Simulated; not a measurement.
# Cost against accuracy in the optics of TiO2 (Rutile), part 2 of 2

How far do the settings move the optical read-outs of TiO2 (Rutile)?

DFT, PBE, plane-wave PAW, default files, scalar-relativistic, independent-particle optical response without local fields.

So far. Step 4 (Hybrid HSE06): Against “base functional on a coarse mesh, 4×4×6”: ε∞ goes from 7.80 to 5.25 and the least direct gap goes from 1.89 to 3.40 eV, at 453 times that run's time. Step 5 (Functional LDA): ε∞ goes from 7.99 to 8.28, the least direct gap goes from 1.90 to 1.81 eV, the onset goes from 2.37 to 2.29 eV and the main peak goes from 2.99 to 2.90 eV, in 61 % of the base run's time.

In doubt: masses and optical values from hybrid runs of this build are listed as unsure, which bears on optical spectra.

### Step 6. Functional r2SCAN (continued)

Level of this step: DFT, r2SCAN, plane-wave PAW, default files, scalar-relativistic, independent-particle optical response without local fields.

The Im ε, E ∥ x or y has structure finer than the step of the table below, so its rows give means over 0.5 eV, whole bins alone (the curve runs from 0 to 20 eV). Peaks (eV: height): base run 3.00: 12.8, 3.45: 11.7, 4.50: 10.8, 7.55: 8.10; functional r2SCAN 3.35: 10.8, 3.85: 10.4, 4.90: 9.83, 7.95: 7.92, 13.90: 2.33.

The runs together, line E ∥ x or y. Im ε, E ∥ x or y against photon energy; means over each step:

```csv
photon energy (eV),base run,functional r2SCAN
1.5,0,0
2.0,0.0363,2.9e-4
2.5,0.946,0.0779
3.0,9.37,1.87
3.5,10.3,9.09
4.0,8.89,9.15
4.5,9.13,7.73
5.0,5.52,8.03
5.5,3.62,4.65
6.0,3.39,3.25
6.5,4.37,3.49
7.0,6.11,4.27
7.5,7.20,5.92
8.0,5.79,6.90
8.5,3.69,5.38
9.0,1.71,3.13
9.5,1.65,1.57
10.0,1.43,1.59
10.5,1.19,1.33
11.0,0.999,1.10
11.5,1.01,0.905
12.0,1.18,0.845
12.5,1.26,0.991
13.0,1.92,1.14
13.5,1.63,1.37
14.0,1.06,2.06
14.5,1.17,1.28
15.0,1.12,0.969
15.5,1.15,1.07
16.0,0.924,1.14
16.5,1.28,1.06
17.0,1.24,0.963
17.5,1.20,1.20
18.0,1.36,1.20
18.5,1.65,1.12
19.0,1.75,1.28
19.5,1.58,1.47
```

ε∞ goes from 7.99 to 7.00, the least direct gap goes from 1.90 to 2.23 eV, the onset goes from 2.37 to 2.73 eV and the main peak goes from 2.99 to 3.37 eV, at 1.5 times the base run's time.

### Step 7. Static response with local fields, r2SCAN

A static field by perturbation theory: the induced potential is included, and the Born charges come with it.

This step: DFT, r2SCAN, plane-wave PAW, default files, scalar-relativistic, static field response by perturbation theory with local fields.

The input, input.yaml:

```yaml
crystal:
  lattice:
    - [4.5922, 0.0, 0.0]
    - [0.0, 4.5922, 0.0]
    - [0.0, 0.0, 2.9574]
  atoms:
    - { symbol: Ti, position: [0.5, 0.5, 0.5] }
    - { symbol: Ti, position: [0.0, 0.0, 0.0] }
    - { symbol: O, position: [0.80496, 0.19504, 0.5] }
    - { symbol: O, position: [0.69504, 0.69504, 0.0] }
    - { symbol: O, position: [0.19504, 0.80496, 0.5] }
    - { symbol: O, position: [0.30496, 0.30496, 0.0] }
kpoints:
  mp_grid: { grid: [5, 5, 8] }
scf:
  occupations: { method: fixed }
hamiltonian:
  xc: r2scan
  pseudopotentials: { kind: paw }
dielectric: {}
```

The run is started by

```sh
dft run input.yaml --threads 4 --pin off --max-ram 8192MiB --backend cpu --events-out ev --progress --plain --runs-dir out
```

Numbers of over 12 decimals in the logs are rounded to 6 here.

The program printed:

```text
[...]
Crystal: 6 atoms, lattice volume = 62.367 Å³
Basis set: ecut = 500 eV, 1559 PW (Γ), exchange–correlation on 144×144×96 points (64 copies of the dense FFT grid, shifted against one another)
Bands: 30, of which v1, the nominal top of the filled ones, is band 24 counted from 1 (23 counted from 0)
[...]
k-points: 63 of 200 (irreducible under 2 space group operations, time reversal used)
[...]
SCF 1 converged in 9 iterations: F = -7292.577449 eV  dr2 = 4.11e-11
[...]
DFPT response loops at Γ: preconditioner auto → Resta (q_TF=auto, 2.612 Å⁻¹)  ε∞=5.2 (no band partly filled); β = 1.00, the filter's whole step (`scf.mixing.beta` (0.50) is not read by the response loops at its default; to damp them type it under 1.00, their step now; it binds the ground state too); Broyden in place of MSR1
[...]
Bands: 25, of which v1, the nominal top of the filled ones, is band 24 counted from 1 (23 counted from 0)
k-points: 24 of 288
[...]
SCF 1 converged in 4 iterations: F = -7292.549774 eV  dr2 = 1.09e-8
[...]
SCF converged after 9 iterations
Free energy (F): -7292.577449 eV
[...]
Fermi energy:    8.819372 eV
[...]
ε∞ (high-frequency dielectric tensor):
[...]
solved inside a basis spanned on kpoints, on 6×6×8 k-points, its susceptibility summed on 8×8×12: ε∞ is read to err by 2.5e-2, Z* by 3.3e-2 e (field_mesh: kpoints solves on kpoints); Z* is corrected for what the basis lacks
```

It took 55 s on 4 threads of Arm Neoverse V1, shared host; peak memory 1.2 GiB; 3.5 min of CPU time.

This step gave:

* electronic dielectric constant ε∞, mean over x, y and z (by symmetry where fewer were run): 6.994

ε∞ with local fields:

```
6.58 0.00 0.00
0.00 6.58 0.00
0.00 0.00 7.83
```

Diagonal elements. Born, by row:

```csv
atom,Z*xx (e),Z*yy (e),Z*zz (e)
Ti1,6.152,6.152,7.496
Ti2,6.152,6.152,7.496
O3,-3.076,-3.076,-3.748
O4,-3.076,-3.076,-3.748
O5,-3.076,-3.076,-3.748
O6,-3.076,-3.076,-3.748
```

The principal values of the ε∞ with local fields are 6.58, 6.58 and 7.83.

### Step 8. The ladder

Missteps, static runs and runs along another axis are left out of this table.

Times are for 4 threads of Arm Neoverse V1, shared host. The series side by side:

```csv
no.,run,"electronic dielectric constant ε∞, mean over x, y and z (by symmetry where fewer were run)",least direct gap on the mesh (eV),time,memory (GiB)
1,spectrum,7.986,1.898,33 s,1.2
2,"base functional on a coarse mesh, 4×4×6 (k not converged)",7.802,1.894,1.9 s,0.31
3,hybrid HSE06 (k not converged),5.253,3.396,14 min,0.95
4,functional LDA,8.275,1.812,20 s,1.2
5,functional r2SCAN,7.002,2.231,48 s,1.4
```

### Step 9. What came out

```json
{
  "electronic dielectric constant ε∞, mean over x, y and z (by symmetry where fewer were run) (independent particles)": "7.99",
  "absorption onset, first axis (α over 10⁴ cm⁻¹, or the direct gap if that lies higher)": "2.37 eV",
  "main peak of Im epsilon, first axis": "2.99 eV",
  "centre of weight of the strongest loss peak in the window, first axis": "10.5 eV",
  "photocurrent from vertical transitions in a film 500 nm thick on a perfect mirror (two passes), AM1.5G, no front reflection, all carriers collected": "9.40 mA/cm²",
  "electronic dielectric constant ε∞, mean over x, y and z (by symmetry where fewer were run) (static response with local fields, r2SCAN)": "6.99"
}
```

**Reading.** ε∞ moves most in “hybrid HSE06, against base functional on a coarse mesh, 4×4×6” (-33 %), “functional r2SCAN” (-12 %) and “functional LDA” (+4 %). The absorption coefficient passes 10⁴ cm⁻¹ only at 2.37 eV, 0.47 eV above the least direct gap: the lowest transitions are weak or forbidden for this polarisation, or few states take part. Across the runs of step 8 the electronic dielectric constant ε∞, mean over x, y and z (by symmetry where fewer were run) runs from 5.25 (hybrid HSE06 (k not converged)) to 8.28 (functional LDA), while the wall time spans a factor of 453. In the base spectrum excitons and phonon-assisted transitions are missing, and so are local fields; PBE gaps are as a rule too small, which pulls the onset down and ε∞ up. In the base run ε includes the program's bounded estimate of what the bands above those summed add.

[Logs are printed without paths, hosts, clocks, repeated set-up lines and the standing remarks that a program may print on its own settings, such as how far it seeks lower states.]

[Hosts, paths, dates, database ids (printed as entryN), source tags and the programs' standing remarks are cut or masked in the printed files.]
